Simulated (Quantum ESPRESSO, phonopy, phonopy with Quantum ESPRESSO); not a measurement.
Records of electronic-structure calculations.

**Al (Fm-3m): a volume series of phonon spectra**

Symmetry: Fm-3m, No. 225, cubic system. Conventional cell: a = 4.013 Å, b = 4.013 Å, c = 4.013 Å, α = 90.00°, β = 90.00°, γ = 90.00°. Al has 12 Al at 2.84 Å nearest.

```
method                                 : DFT PBEsol, scalar-relativistic, plane waves, GBRV ultrasoft pseudopotentials
program                                : Quantum ESPRESSO 7.5, phonopy with Quantum ESPRESSO 4.10.0 / 7.5 and phonopy 4.10.0
settings of one run                    : cutoff 30 Ry, 15×15×15 k-mesh, Marzari-Vanderbilt occupations, smearing width 0.02 Ry, 3×3×3 supercell, supercell k mesh 5×5×5, displacement 0.02 Å
notes                                  : The fit leaves out the electrons’ free energy, which adds to C_P and to the expansion of a metal at high temperature.
volume expansion coefficient at 300 K  : 68.04 1e-6/K
isothermal bulk modulus at 300 K       : 72.84 GPa
C_P at 300 K                           : 23.92 J/mol-atom/K
Grüneisen parameter at 300 K           : 2.155
mean mode Grüneisen parameter at 300 K : 2.06
```

Near room temperature Al expands by 68.0 × 10⁻⁶/K in volume by PBEsol, with C_P = 23.9 J/(mol K) per mole of atoms and B_T = 72.8 GPa. The q-mesh is coarse, and the expansion can converge slowly with it.

Measured cost of this study's runs, whether or not they are used above (Quantum ESPRESSO's pw.x, PBEsol, Al, cutoff 30 Ry), all on 4 MPI ranks of Intel Xeon 6975P-C (Granite Rapids), shared host:

| run | atoms | k-mesh | supercell | runs | wall time |
| --- | --- | --- | --- | --- | --- |
| SCF | 1 | 8×8×8 | – | 1 | 1.5 s |
| cell relaxation | 1 | 16×16×16 | – | 1 | 3 s |
| SCF | 1 | 16×16×16 | – | 6 | 1.7 to 1.8 s each |
| SCF | 27 in the unit cell | 5×5×5 | 3×3×3 | 6 | 60 to 80 s each |

[Logs are printed without paths, hosts, clocks, repeated set-up lines and the standing remarks that a program may print on its own settings, such as how far it seeks lower states.]

[Hosts, paths, dates, database ids (printed as entryN), source tags and the programs' standing remarks are cut or masked in the printed files.]

[A step with changed settings may run another functional than the one named; its input shows which.]
